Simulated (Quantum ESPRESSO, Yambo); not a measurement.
# LiBr (Fm-3m): Bethe-Salpeter spectra with Yambo, part 3 of 4

Wanted: excitons and ε₂ of LiBr (Fm-3m), with cost.

Quantum ESPRESSO 7.5 and Yambo 5.3.0; PBE and many-body steps on it, plane waves. Known limits of the many-body steps: not at the basis limit; no spin-orbit coupling; coarse k mesh; bindings not settled in the k mesh.

So far. Step 8 (Triplet (no exchange term)): The lowest triplet lies at 6.926 eV; without spin-orbit coupling triplets are dark, so no spectrum is read. Step 9 (Empty states on the mesh, 6×6×6 mesh, 19 bands): On this mesh the gap is 4.938 eV.

**11. k mesh (6×6×6)**

This step: Bethe-Salpeter equation on PBE with a scissors shift, plane waves, norm-conserving pseudopotentials.

bse6.in

```
optics
bss
bse
em1s
dipoles
rim_cut
RandQpts= 1000000
RandGvec= 1 RL
Chimod= "HARTREE"
BSKmod= "SEX"
BSEmod= "resonant"
BSSmod= "d"
BSENGexx= 20 Ry
BSENGBlk= 4 Ry
% BSEQptR
 1 | 1 |
%
% BSEBands
 8 | 11 |
%
% BEnRange
 0 | 10 | eV
%
% BDmRange
 0.1 | 0.1 | eV
%
BEnSteps= 101
% BLongDir
 1 | 0 | 0 |
%
% BndsRnXs
 7 | 19 |
%
NGsBlkXs= 4 Ry
% LongDrXs
 1 | 1 | 1 |
%
% KfnQP_E
 2.896 | 1.0 | 1.0 |
%
WRbsWF
FFTGvecs= 34 Ry
```

Launch:

```console
> OMP_NUM_THREADS=1 mpirun -n 8 yambo -F bse6.in -J bse6 -C bse6 > bse6.log
```

The log of the run:

```text
 Yambo, version 5.3.0

 [02] CORE Variables Setup
 =========================

  [... cell, symmetries and grids as in the set-up ...]

  [02.05] Energies & Occupations
  ==============================

  [X] === General ===
  [X] Electronic Temperature                        :  0.000000  0.000000 [eV K]
  [X] Bosonic    Temperature                        :  0.000000  0.000000 [eV K]
  [X] Finite Temperature mode                       : no
  [X] El. density                                   :  0.48050E+24 [cm-3]
  [X] Fermi Level                                   :  3.688161 [eV]

  [X] === Gaps and Widths ===
  [X] Conduction Band Min                           :  4.938103 [eV]
  [X] Valence Band Max                              :  0.000000 [eV]
  [X] Filled Bands                                  :  10
  [X] Empty Bands                                   :  11  19
  [X] Direct Gap                                    :  4.938103 [eV]
  [X] Direct Gap localized at k                     :  1
  [X] Indirect Gap                                  :  4.938103 [eV]
  [X] Indirect Gap between kpts                     :  1  1
  [X] Last valence band width                       :  1.136060 [eV]
  [X] 1st conduction band width                     :  2.744106 [eV]

 [03] Transferred momenta grid and indexing
 ==========================================

 [BZ sampling] Q-grid is User defined and/or read from the database

 IBZ Q-points                                      :  16
 BZ  Q-points                                      :  216

 K/Q-points units:
 rlu = crystal or reduced units; cc = cartesian coordinates; iku = interal k-units

 Q [ 1]         [rlu]:  0.000000  0.000000  0.000000
 Q [ 2]         [rlu]: -0.25020E-16 -0.25020E-16  0.16667
[...]

 [11] Game Over & Game summary
```

The job ended (8 MPI ranks of AMD EPYC 9B14 (Zen 4), shared host).

Numbers from this step:

| Quantity | Value |
| --- | --- |
| transitions in the window | 648 |
| direct gap of the transition levels | 7.834 eV |
| lowest state | 7.209 eV |
| first strong exciton (over a fiftieth of the strongest listed) | 7.209 eV |
| binding of the lowest state below the direct gap | 0.6247 eV |
| Coulomb term of one mesh cell | 0.6263 eV |

The binding is 1.00 times the screened Coulomb term of one mesh cell (0.63 eV), so it is not shown settled.

The lowest state lies at 7.209 eV, 0.625 eV under the direct gap.

The ε₂ has structure finer than the step of the table below, so its rows give means over 0.25 eV, whole bins alone (the curve runs from 0 to 10 eV). Peaks (eV: height): BSE 7.200: 7.59, 7.800: 17.1, 9.100: 5.39; no electron-hole interaction 8.700: 4.70, 9.500: 5.16, 9.800: 7.70.

Field along x; broadening 0.1 eV; transition window only. Limits: finite bands, cutoff and mesh; no spin-orbit coupling; exciton not shown settled in the k mesh. ε₂ against photon energy; means over each step:

| photon energy (eV) | BSE | no electron-hole interaction |
| --- | --- | --- |
| 0.25 | 0.00749 | 0.00515 |
| 0.50 | 0.00798 | 0.00543 |
| 0.75 | 0.00853 | 0.00573 |
| 1.00 | 0.00914 | 0.00606 |
| 1.25 | 0.00982 | 0.00641 |
| 1.50 | 0.0106 | 0.00680 |
| 1.75 | 0.0114 | 0.00723 |
| 2.00 | 0.0124 | 0.00770 |
| 2.25 | 0.0135 | 0.00822 |
| 2.50 | 0.0147 | 0.00879 |
| 2.75 | 0.0161 | 0.00943 |
| 3.00 | 0.0178 | 0.0101 |
| 3.25 | 0.0197 | 0.0109 |
| 3.50 | 0.0219 | 0.0118 |
| 3.75 | 0.0246 | 0.0128 |
| 4.00 | 0.0279 | 0.0140 |
| 4.25 | 0.0318 | 0.0153 |
| 4.50 | 0.0367 | 0.0168 |
| 4.75 | 0.0428 | 0.0186 |
| 5.00 | 0.0508 | 0.0207 |
| 5.25 | 0.0613 | 0.0231 |
| 5.50 | 0.0758 | 0.0261 |
| 5.75 | 0.0966 | 0.0297 |
| 6.00 | 0.129 | 0.0342 |
| 6.25 | 0.182 | 0.0399 |
| 6.50 | 0.289 | 0.0475 |
| 6.75 | 0.572 | 0.0579 |
| 7.00 | 2.22 | 0.0735 |
| 7.25 | 5.27 | 0.101 |
| 7.50 | 3.88 | 0.176 |
| 7.75 | 11.9 | 0.544 |
| 8.00 | 5.04 | 0.475 |
| 8.25 | 2.67 | 0.465 |
| 8.50 | 2.26 | 1.57 |
| 8.75 | 3.62 | 4.14 |
| 9.00 | 4.41 | 3.47 |
| 9.25 | 3.66 | 1.93 |
| 9.50 | 2.56 | 4.13 |
| 9.75 | 2.00 | 5.92 |

**12. Triplet (no exchange term)**

bse7.in, as its differences from bse6.in of step 11:

```diff
@@ -12,3 +12,3 @@
 BSSmod= "d"
-BSENGexx= 20 Ry
+BSENGexx= 1 RL
 BSENGBlk= 4 Ry
```

Launch:

```console
> OMP_NUM_THREADS=1 mpirun -n 8 yambo -F bse7.in -J bse7,bse6_W -C bse7 > bse7.log
```

The log of the run:

```text
 Yambo, version 5.3.0

 [02] CORE Variables Setup
 =========================

  [... cell, symmetries and grids as in the set-up ...]

  [02.05] Energies & Occupations
  ==============================

  [X] === General ===
  [X] Electronic Temperature                        :  0.000000  0.000000 [eV K]
  [X] Bosonic    Temperature                        :  0.000000  0.000000 [eV K]
  [X] Finite Temperature mode                       : no
  [X] El. density                                   :  0.48050E+24 [cm-3]
[...]

 [11] Game Over & Game summary
[key lines of the parts left out:]
```

The lowest triplet lies at 7.164 eV; without spin-orbit coupling triplets are dark, so no spectrum is read.

**13. Empty states on the mesh, 8×8×8 mesh, 19 bands**

This step: Quantum ESPRESSO 7.5; DFT, PBE, plane waves, norm-conserving pseudopotentials.

pw.in

```
&control
  calculation = 'nscf'
  prefix = 'x'
  outdir = 'o'
  pseudo_dir = 'pseudo'
/
&system
  ibrav = 0
  nat = 2
  ntyp = 2
  ecutwfc = 76.0
  nbnd = 19
  force_symmorphic = .true.
/
&electrons
  conv_thr = 1e-9
  electron_maxstep = 80
  diago_full_acc = .true.
  diago_thr_init = 5e-6
/
ATOMIC_SPECIES
  Li 6.94 Li.upf
  Br 79.904 Br.upf
CELL_PARAMETERS angstrom
  0.0000000000 2.7506500000 2.7506500000
  2.7506500000 0.0000000000 2.7506500000
  2.7506500000 2.7506500000 0.0000000000
ATOMIC_POSITIONS crystal
  Li 0.0000000000 0.0000000000 0.0000000000
  Br 0.5000000000 0.5000000000 0.5000000000
K_POINTS automatic
  8 8 8 0 0 0
```

Launch:

```console
> OMP_NUM_THREADS=1 mpirun -n 8 pw.x -nk 4 -in pw.in > pw.out
```

The log of the run:

```text
[banner, memory and clock lines left out]
Program PWSCF v.7.5 starts

     Atomic positions and unit cell read from directory:
     o/x.save/

     Message from routine setup:
     using ibrav=0 with symmetry is DISCOURAGED, use correct ibrav instead

     bravais-lattice index     =            0
     lattice parameter (alat)  =       7.3510  a.u.
     unit-cell volume          =     280.8876 (a.u.)^3
     number of atoms/cell      =            2
     number of atomic types    =            2
     number of electrons       =        20.00
[...]
-55.1748 -55.1748 -55.1720 -55.1720 -55.1720 -40.6646  -9.6832   3.1048
     3.6460   3.6460   9.1526  13.4634  14.0246  14.0246  15.1213  15.1213
    16.3110  18.7906  18.7906

          k = 0.1768 0.1768-0.1768 (  3134 PWs)   bands (ev):

   -55.1748 -55.1748 -55.1720 -55.1720 -55.1720 -40.6642  -9.5235   2.0167
     3.5501   3.5501   9.6593  12.8955  12.8955  13.4294  16.0628  16.0628
    16.6885  21.5052  21.5052

          k = 0.2652 0.2652-0.2652 (  3148 PWs)   bands (ev):

     [... further k-points ...]

     highest occupied, lowest unoccupied level (ev):     3.6882    8.6263

     XML data file, pseudopotentials, collected wavefunctions
```

Wall time 2 s (8 MPI ranks); peak memory 0.05 GiB.

Numbers from this step:

```
gap                                                           : 4.938 eV
k of the valence top                                          : 0, 0, 0
k of the conduction bottom                                    : 0, 0, 0
least direct gap                                              : 4.938 eV
k points computed                                             : 29
lowest point of the top converged band, above the valence top : 13.24 eV
```

On this mesh the gap is 4.938 eV.

**14. Conversion and set-up**

This step: Yambo 5.3.0; conversion and set-up on PBE, plane waves, norm-conserving pseudopotentials.

Launch:

```console
> (cd o/x.save; p2y > p2y.log; mv SAVE ../..); yambo > setup.log
```

The log of the run:

```text
 Yambo, version 5.3.0

 [02] CORE Variables Setup
 =========================

  [02.01] Unit cells
  ==================

  Cell kind             :  FCC
  Atoms in the cell     :  Li  Br
  number of Li atoms    :  1
  number of Br atoms    :  1

  List of atomic masses
  Mass of Li    :  6.940000
  Mass of Br    :  79.90400

  List of atomic coordinates    : [cc]
  Li1       :  0.000000  0.000000  0.000000  order 1
  Br1       :  5.197975  5.197975  5.197975  order 2

  Alat factors          :  5.197975  5.197975  5.197975 [a.u.]
  Direct lattice volume :  280.8876 [a.u.]
[...]
Q [ 1]         [rlu]:  0.000000  0.000000  0.000000
 Q [ 2]         [rlu]: -0.48872E-17 -0.48872E-17  0.12500
 Q [ 3]         [rlu]: -0.97745E-17 -0.97745E-17  0.25000
[...]
Q [ 8]         [rlu]: -0.97745E-17  0.12500      0.37500
 Q [ 9]         [rlu]: -0.19456E-16  0.12500      0.50000
 Q [10]         [rlu]:  0.19549E-16  0.12500     -0.37500
     [... 17 further rows ...]
 Q [28]         [rlu]:  0.125000 -0.500000 -0.375000
 Q [29]         [rlu]:  0.250000 -0.500000 -0.250000

  [03.01] X indexes
  =================

   [03.01.01] Sigma indexes
   ========================

 [06] Game Over & Game summary
```

**15. k mesh (8×8×8)**

This step: Bethe-Salpeter equation on PBE with a scissors shift, plane waves, norm-conserving pseudopotentials.

bse9.in, as its differences from bse7.in of step 12:

```diff
@@ -12,3 +12,3 @@
 BSSmod= "d"
-BSENGexx= 1 RL
+BSENGexx= 20 Ry
 BSENGBlk= 4 Ry
```

Launch:

```console
> OMP_NUM_THREADS=1 mpirun -n 8 yambo -F bse9.in -J bse9 -C bse9 > bse9.log
```

The log of the run:

```text
 Yambo, version 5.3.0

 [02] CORE Variables Setup
 =========================

  [... cell, symmetries and grids as in the set-up ...]

  [02.05] Energies & Occupations
  ==============================

  [X] === General ===
  [X] Electronic Temperature                        :  0.000000  0.000000 [eV K]
  [X] Bosonic    Temperature                        :  0.000000  0.000000 [eV K]
  [X] Finite Temperature mode                       : no
  [X] El. density                                   :  0.48050E+24 [cm-3]
[...]
==========================================================

   [BSE] Exchange components :   459
   [BSE] Correlation components :    51   331

    [08.01.05.01] Screened interaction header I/O
    =============================================

    [08.01.05.02] Main kernel loop
    ==============================

    [08.01.05.03] Wave-Function Phases
    ==================================

    [BSE] WF phases found       :  71.21049 [o/o]

   [08.01.06] BSE solver(s) @q1
   ============================

   [SLK-Digonalization]  Pools        :  2
   [SLK-Digonalization]  BLACS grid   :  2  2

   [08.01.07] Diago Solver @q1
   ===========================

 [11] Game Over & Game summary
```

This step gave:

* transitions in the window: 1536
* direct gap of the transition levels: 7.834 eV
* lowest state: 7.320 eV
* first strong exciton (over a fiftieth of the strongest listed): 7.320 eV
* binding of the lowest state below the direct gap: 0.5139 eV
* Coulomb term of one mesh cell: 0.4720 eV

The binding is 1.1 times the screened Coulomb term of one mesh cell (0.47 eV), so it is not shown settled.

The lowest state lies at 7.320 eV, 0.514 eV under the direct gap.

Field along x; broadening 0.1 eV; transition window only. Limits: finite bands, cutoff and mesh; no spin-orbit coupling; exciton not shown settled in the k mesh. Table of ε₂ by photon energy; read off at these points:

| photon energy (eV) | BSE | no electron-hole interaction |
| --- | --- | --- |
| 0.00 | 0.00699 | 0.00485 |
| 0.30 | 0.00753 | 0.00515 |
| 0.70 | 0.00836 | 0.00561 |
| 1.00 | 0.00907 | 0.00599 |
| 1.40 | 0.0102 | 0.00657 |
| 1.70 | 0.0112 | 0.00706 |
| 2.10 | 0.0127 | 0.00780 |
| 2.40 | 0.0140 | 0.00844 |
| 2.80 | 0.0163 | 0.00942 |
| 3.10 | 0.0183 | 0.0103 |
| 3.40 | 0.0207 | 0.0113 |
| 3.80 | 0.0248 | 0.0128 |
| 4.10 | 0.0288 | 0.0142 |
| 4.50 | 0.0359 | 0.0164 |
| 4.80 | 0.0432 | 0.0185 |
| 5.20 | 0.0572 | 0.0219 |
| 5.50 | 0.0730 | 0.0252 |
| 5.90 | 0.108 | 0.0310 |
| 6.20 | 0.156 | 0.0368 |
| 6.60 | 0.305 | 0.0480 |
| 6.90 | 0.686 | 0.0608 |
| 7.20 | 3.76 | 0.0816 |
| 7.30 | 8.31 | 0.0921 |
| 7.60 | 7.23 | 0.162 |
| 7.70 | 12.8 | 0.240 |
| 7.90 | 3.91 | 0.397 |
| 8.10 | 8.10 | 0.355 |
| 8.30 | 3.19 | 0.947 |
| 8.60 | 2.06 | 1.07 |
| 8.80 | 5.52 | 3.02 |
| 9.00 | 2.02 | 4.24 |
| 9.30 | 2.05 | 2.58 |
| 9.50 | 5.33 | 6.89 |
| 9.70 | 2.75 | 5.20 |
| 10.00 | 1.47 | 4.00 |

**16. Triplet (no exchange term)**

bse10.in, as its differences from bse9.in of step 15:

```diff
@@ -12,3 +12,3 @@
 BSSmod= "d"
-BSENGexx= 20 Ry
+BSENGexx= 1 RL
 BSENGBlk= 4 Ry
```

Launch:

```console
> OMP_NUM_THREADS=1 mpirun -n 8 yambo -F bse10.in -J bse10,bse9_W -C bse10 > bse10.log
```

The log of the run:

```text
 Yambo, version 5.3.0

 [02] CORE Variables Setup
 =========================

  [... cell, symmetries and grids as in the set-up ...]

  [02.05] Energies & Occupations
  ==============================

  [X] === General ===
  [X] Electronic Temperature                        :  0.000000  0.000000 [eV K]
  [X] Bosonic    Temperature                        :  0.000000  0.000000 [eV K]
  [X] Finite Temperature mode                       : no
  [X] El. density                                   :  0.48050E+24 [cm-3]
[...]
=========================================

  [WARNING] [r,Vnl^pseudo] included in position and velocity dipoles.

  [WARNING] In case H contains other non local terms, these are neglected

 [07] Static Dielectric Matrix
 =============================

    [08.01.05.02] Main kernel loop
    ==============================

    [08.01.05.03] Wave-Function Phases
    ==================================

    [BSE] WF phases found       :  71.21049 [o/o]

   [08.01.06] BSE solver(s) @q1
   ============================

   [SLK-Digonalization]  Pools        :  2
   [SLK-Digonalization]  BLACS grid   :  2  2

   [08.01.07] Diago Solver @q1
   ===========================

 [11] Game Over & Game summary
```

The lowest triplet lies at 7.266 eV; without spin-orbit coupling triplets are dark, so no spectrum is read.

**17. Empty states on the mesh, 10×10×10 mesh, 19 bands**

This step: Quantum ESPRESSO 7.5; DFT, PBE, plane waves, norm-conserving pseudopotentials.

pw.in, as its differences from that of step 13:

```diff
@@ -31,2 +31,2 @@
 K_POINTS automatic
-  8 8 8 0 0 0
+  10 10 10 0 0 0
```

Launch:

```console
> OMP_NUM_THREADS=1 mpirun -n 8 pw.x -nk 4 -in pw.in > pw.out
```

The log of the run:

```text
[banner, memory and clock lines left out]
Program PWSCF v.7.5 starts

     Atomic positions and unit cell read from directory:
     o/x.save/

     Message from routine setup:
     using ibrav=0 with symmetry is DISCOURAGED, use correct ibrav instead

     bravais-lattice index     =            0
     lattice parameter (alat)  =       7.3510  a.u.
     unit-cell volume          =     280.8876 (a.u.)^3
     number of atoms/cell      =            2
     number of atomic types    =            2
     number of electrons       =        20.00
[...]
-55.1748 -55.1748 -55.1720 -55.1720 -55.1720 -40.6646  -9.7053   3.2943
     3.6605   3.6605   8.9927  13.6361  14.1641  14.1641  15.1580  15.1580
    16.2301  18.3042  18.3042

          k = 0.1414 0.1414-0.1414 (  3122 PWs)   bands (ev):

   -55.1748 -55.1748 -55.1720 -55.1720 -55.1720 -40.6644  -9.5946   2.4548
     3.5911   3.5911   9.5593  13.2405  13.3451  13.3451  15.5471  15.5471
    16.5343  20.3721  20.3721

          k = 0.2121 0.2121-0.2121 (  3143 PWs)   bands (ev):

     [... further k-points ...]

     highest occupied, lowest unoccupied level (ev):     3.6918    8.6263

     XML data file, pseudopotentials, collected wavefunctions
```

Elapsed: 2.6 s, on 8 MPI ranks; peak memory 0.42 GiB.

Numbers from this step:

| Item | Value |
| --- | --- |
| gap | 4.934 eV |
| k of the valence top | 0, 0.1, -0.1 |
| k of the conduction bottom | 0, 0, 0 |
| least direct gap | 4.938 eV |
| k points computed | 47 |
| lowest point of the top converged band, above the valence top | 13.23 eV |

On this mesh the gap is 4.934 eV.

**18. Conversion and set-up**

This step: Yambo 5.3.0; conversion and set-up on PBE, plane waves, norm-conserving pseudopotentials.

Launch:

```console
> (cd o/x.save; p2y > p2y.log; mv SAVE ../..); yambo > setup.log
```

The log of the run:

```text
 Yambo, version 5.3.0

 [02] CORE Variables Setup
 =========================

  [02.01] Unit cells
  ==================

  Cell kind             :  FCC
  Atoms in the cell     :  Li  Br
  number of Li atoms    :  1
  number of Br atoms    :  1

  List of atomic masses
  Mass of Li    :  6.940000
  Mass of Br    :  79.90400

  List of atomic coordinates    : [cc]
  Li1       :  0.000000  0.000000  0.000000  order 1
  Br1       :  5.197975  5.197975  5.197975  order 2

  Alat factors          :  5.197975  5.197975  5.197975 [a.u.]
  Direct lattice volume :  280.8876 [a.u.]
[...]
Q [ 1]         [rlu]:  0.000000  0.000000  0.000000
 Q [ 2]         [rlu]: -0.33297E-17 -0.33297E-17  0.10000
 Q [ 3]         [rlu]:  0.48216E-17  0.48216E-17  0.20000
[...]
Q [ 8]         [rlu]:  0.24108E-17  0.10000      0.20000
 Q [ 9]         [rlu]:  0.24246E-17  0.10000      0.30000
 Q [10]         [rlu]: -0.33020E-17  0.10000      0.40000
     [... 35 further rows ...]
 Q [46]         [rlu]:  0.200000  0.400000 -0.300000
 Q [47]         [rlu]:  0.200000 -0.500000 -0.300000

  [03.01] X indexes
  =================

   [03.01.01] Sigma indexes
   ========================

 [06] Game Over & Game summary
```

(Continued in part 4 of 4.)

[Paths, hosts, dates, memory and timing lines, banners, echoed tables and standing remarks are left out of the program output.]

[Logs are printed without paths, hosts, clocks, repeated set-up lines and the standing remarks that a program may print on its own settings, such as how far it seeks lower states.]

[Runs of the session that timed out or met a known fault of the program may be left out.]

[Hosts, paths, dates, database ids (printed as entryN), source tags and the programs' standing remarks are cut or masked in the printed files.]
